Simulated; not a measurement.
# The gap of BiSI (Pnma): a ladder of methods and an error budget, part 3 of 3

The study climbs from cheap functionals to G0W0 on BiSI (Pnma) and then asks what each convergence step is worth.

Density functionals, hybrids, G0W0, plane waves, PAW. Known limits of the many-body steps: not at the basis limit; no spin-orbit coupling; coarse k mesh.

So far. Step 10 (G0W0@HSE06, 2×4×2 mesh, 1061 empty bands, screening to …): Against the run with 2×4×2 mesh, 1061 empty bands, screening to 120 eV on LDA, the gap moves by +0.34 eV, while the start moved by +0.87 eV. Step 11 (G0W0@LDA, 2×4×2 mesh, 1061 empty bands, screening to …): Against the run with 2×4×2 mesh, 1061 empty bands, screening to 120 eV, the gap moves by +0.013 eV.

The database entry behind the starting cell differs from later determinations by our own check (about 0.6 % short), so it need not match the best structure at ambient conditions.

In doubt: masses and optical values from hybrid runs of this build are listed as unsure (steps 10, 13), which bears on the screening that GW takes from such a start.

## (12) G0W0@LDA, 2×4×2 mesh, 1572 empty bands, screening to 156 eV, hard PAW files

Level of this step: G0W0 on LDA, plane waves, PAW.

Other atomic data (hard PAW) test the pseudisation: the cutoff goes from 420 to 520 eV and the valence electrons from 152 to 184, which opens shells that were frozen. Bands and screening cutoff change too, so the step is no clean test of the files.

input.yaml

```yaml
crystal:
  lattice:
    - [8.46, 0.0, 0.0]
    - [0.0, 4.14, 0.0]
    - [0.0, 0.0, 10.15]
  atoms:
    - { symbol: Bi, position: [0.1320060438, 0.25, 0.8749176334] }
    - { symbol: Bi, position: [0.8679939562, 0.75, 0.1250823666] }
    - { symbol: Bi, position: [0.6320060438, 0.25, 0.6250823666] }
    - { symbol: Bi, position: [0.3679939562, 0.75, 0.3749176334] }
    - { symbol: S, position: [0.8388815595, 0.25, 0.9515667406] }
    - { symbol: S, position: [0.1611184405, 0.75, 0.0484332594] }
    - { symbol: S, position: [0.3388815595, 0.25, 0.5484332594] }
    - { symbol: S, position: [0.6611184405, 0.75, 0.4515667406] }
    - { symbol: I, position: [0.5138404641, 0.25, 0.16973539] }
    - { symbol: I, position: [0.4861595359, 0.75, 0.83026461] }
    - { symbol: I, position: [1.0138404641, 0.25, 0.33026461] }
    - { symbol: I, position: [-0.0138404641, 0.75, 0.66973539] }
kpoints:
  mp_grid: { grid: [2, 4, 2] }
hamiltonian:
  xc: lda
  pseudopotentials: { kind: paw, source: dft }
scf:
  occupations: { method: fixed }
gw:
  n_empty_bands: 1572
  ecut_chi: 156.0
  qp_bands: [v4, c4]
  qp_kpoints: band_edges
  screening: { model: contour_deformation }
```

Started as:

```bash
> dft run input.yaml --threads 3 --pin off --max-ram 92160MiB --backend cuda --events-out ev --progress --plain --runs-dir out --devices 1 --max-vram 13GiB
```

Numbers of over 12 decimals in the logs are rounded to 6 here.

Log:

```text
GPUs: using 1 of 1 available (devices: 1).
[...]
GPU FFT provider: cuFFT
GPU libraries: cuBLAS 13.8.2, cuFFT 12.4.0, cuSOLVER 12.3.4
Crystal: 12 atoms, lattice volume = 355.498 Å³
Basis set: ecut = 520 eV, 9589 PW (Γ)
Bands: 111, of which v1, the nominal top of the filled ones, is band 92 counted from 1 (91 counted from 0)
Symmetry: 8 space group operations
[...]
k-points: 12 of 16
[...]
0    96     10.3721   -10.2921    -3.7231   -14.3110  0.7624    10.6695    10.6680  root
[...]
11    93     10.4751    -9.8294    -3.7607   -13.9111  0.7649    10.7978    10.7961  root
    11    94     10.4751    -9.8294    -3.7607   -13.9111  0.7649    10.7978    10.7961  root
    11    95     10.4751    -9.8294    -3.7607   -13.9111  0.7649    10.7978    10.7961  root
    11    96     10.4751    -9.8294    -3.7607   -13.9111  0.7649    10.7978    10.7961  root
[key lines of the parts left out:]
SCF converged after 9 iterations
Free energy (F): -95956.309284 eV
Fermi energy:    7.791137 eV
```

The job ended after 4.9 min (1 × NVIDIA H100 80GB HBM3 (shared by 6 runs) with 3 threads of AMD EPYC 7R13 (Zen 3), shared host; peak memory 9.1 GiB; 8.6 min of CPU time).

Numbers from this step:

* bands summed: 1664
* RPA ε∞ on this mesh (eigenvalues): 8.140, 10.65, 13.03
* plane waves in the screening matrix: 1589
* G0W0 gap on the mesh: 2.496 eV
* k of the valence top: 0, 0, -0.5
* k of the conduction bottom: -0.5, 0, -0.5
* starting gap on the mesh: 1.709 eV
* least direct G0W0 gap on the computed points: 2.518 eV

Against the run with 2×4×2 mesh, 1061 empty bands, screening to 120 eV, the gap moves by +0.02 eV.

## (13) G0W0@PBE0, 2×4×2 mesh, 1061 empty bands, screening to 120 eV

This step: G0W0 on PBE0, plane waves, PAW.

Edit input.yaml of step 12 so:

```diff
@@ -21,4 +21,3 @@
 hamiltonian:
-  xc: lda
-  pseudopotentials: { kind: paw, source: dft }
+  xc: pbe0
 scf:
@@ -26,4 +25,4 @@
 gw:
-  n_empty_bands: 1572
-  ecut_chi: 156.0
+  n_empty_bands: 1061
+  ecut_chi: 120.0
   qp_bands: [v4, c4]
```

Log:

```text
GPUs: using 1 of 1 available (devices: 1).
[...]
GPU FFT provider: cuFFT
GPU libraries: cuBLAS 13.8.2, cuFFT 12.4.0, cuSOLVER 12.3.4
Crystal: 12 atoms, lattice volume = 355.498 Å³
Basis set: ecut = 420 eV, 6893 PW (Γ)
Bands: 92, of which v1, the nominal top of the filled ones, is band 76 counted from 1 (75 counted from 0)
Symmetry: 8 space group operations
[...]
k-points: 12 of 16
[...]
0    79     10.5859    -9.8739    -3.3795   -13.1077  0.8104    10.4404    10.4402  root
     0    80     10.7269    -9.7473    -3.4667   -13.0144  0.8083    10.5276    10.5272  root
[...]
11    77     10.8324    -9.4324    -3.4550   -12.7041  0.8093    10.6494    10.6491  root
    11    78     10.8324    -9.4324    -3.4550   -12.7041  0.8093    10.6494    10.6491  root
    11    79     10.8324    -9.4324    -3.4550   -12.7041  0.8093    10.6494    10.6491  root
    11    80     10.8324    -9.4324    -3.4550   -12.7041  0.8093    10.6494    10.6491  root
[key lines of the parts left out:]
Free energy (F): -83271.112554 eV
Fermi energy:    6.610295 eV
```

Run time: 6.6 min. Hardware: 1 × NVIDIA H100 80GB HBM3 (shared by 6 runs) with 3 threads; peak memory 5.4 GiB; 8.8 min of CPU time.

This step gave:

| Property | Result |
| --- | --- |
| bands summed | 1137 |
| RPA ε∞ on this mesh (eigenvalues) | 5.551, 6.566, 7.906 |
| plane waves in the screening matrix | 1063 |
| G0W0 gap on the mesh | 3.000 eV |
| k of the valence top | 0, 0, -0.5 |
| k of the conduction bottom | -0.5, 0, -0.5 |
| starting gap on the mesh | 3.223 eV |
| least direct G0W0 gap on the computed points | 3.022 eV |

Against the run with 2×4×2 mesh, 1061 empty bands, screening to 120 eV on HSE06, the gap moves by +0.18 eV, while the start moved by +0.65 eV.

## (14) The ladder

Times are wall times on 1 × NVIDIA H100 80GB HBM3 (shared by 6 runs) with 3 threads of AMD EPYC 7R13 (Zen 3), shared host, good to a factor of about two. G0W0 rows are gaps on the mesh, lowered by the amount that the mesh misses the start's edges, a rough step that assumes the same correction there.

```tsv
level	gap (eV)	least direct gap (eV)	time
LDA	1.62	1.67	18 s
LDA+SOC	1.00	1.00	27 s
HSE06	2.48	2.51	63 s
PBE0	3.11	3.15	87 s
G0W0@LDA (174 empty bands)	2.31	-	33 s
G0W0@LDA (493 empty bands)	2.35	-	73 s
G0W0@LDA (1061 empty bands)	2.39	-	2.2 min
G0W0@HSE06 (1061 empty bands)	2.73	-	5.7 min
G0W0@LDA (1061 empty bands, plasmon pole)	2.40	-	2.6 min
G0W0@LDA (1572 empty bands, hard PAW)	2.41	-	4.9 min
G0W0@PBE0 (1061 empty bands)	2.89	-	6.6 min
```

## (15) Adding up the best estimate

```tsv
term	eV	running total (eV)
G0W0 on the mesh, top rung	2.475	2.475
to the limit, by a line in one over the bands through the two top rungs	+0.035	2.511
band edges off the mesh	−0.086	2.425
spin-orbit change, from LDA	−0.623	1.802
```

Changes that are not added in, each against a run with equal bands and cutoff:

```tsv
change	eV
start HSE06	+0.34
plasmon pole in place of full frequency	+0.01
start PBE0	+0.52
```

## (16) Outcome

```yaml
lda_gap: 1.62 eV, indirect
hse06: 2.48 eV
pbe0: 3.11 eV
g0w0_top_rung_on_the_mesh: 2.48 eV
best_estimate_g0w0_lda_with_spin_orbit_change: 1.80 eV
gw_settings_of_the_top_rung: 2×4×2 mesh, 1061 empty bands, screening to 120 eV
known_limits: one-shot GW, static lattice; one k mesh, untested; coarse k mesh
```

**Reading.** The best estimate for G0W0@LDA is 1.80 eV, direct by LDA+SOC, against 1.00 eV at the start (both with spin-orbit coupling). The pair of rungs below gives a limit −0.04 eV away. The term for edges off the mesh assumes that the correction there equals that on the mesh, which is rough. On hard PAW files with 1664 bands the gap on the mesh is 2.50 eV, against a limit of 2.51 eV on default PAW files; that run is itself short of its own limit, so the pair doesn't isolate the files. Of the changes left open the largest, +0.52 eV, comes from starting at PBE0. Among the functionals HSE06 comes nearest: +0.06 eV from the estimate without its spin-orbit term (2.42 eV). That ranking leans on the start chosen for G0W0. The RPA ε∞ on the GW mesh averages 10.6 against 10.7 from perturbation theory, which takes a denser mesh of its own and holds the xc response as well. A spin-orbit term this large, taken from DFT and added afterwards, is rough: it also changes the screening and the orbitals that GW builds on. The coupling also moves a band edge to another k point, so its change of the gap does not carry over to G0W0 exactly. All runs took 29 min, 82 % of it in G0W0. The 2×4×2 mesh is coarse for this cell (its supercell is 17 Å along the shortest edge). The RPA ε∞ on it, from the LDA start, is 8.15, 10.67 and 13.06; such meshes misread the long-range screening, most where the gap is narrow.

[Paths, hosts, dates, memory and timing lines, banners, echoed tables and standing remarks are left out of the program output.]

[Logs are printed without paths, hosts, clocks, repeated set-up lines and the standing remarks that a program may print on its own settings, such as how far it seeks lower states.]

[Runs of the session that timed out or met a known fault of the program may be left out.]

[Cells called generated may have been cut or substituted from an entry of the Crystallography Open Database or the Materials Project.]

[Hosts, paths, dates, database ids (printed as entryN), source tags and the programs' standing remarks are cut or masked in the printed files.]
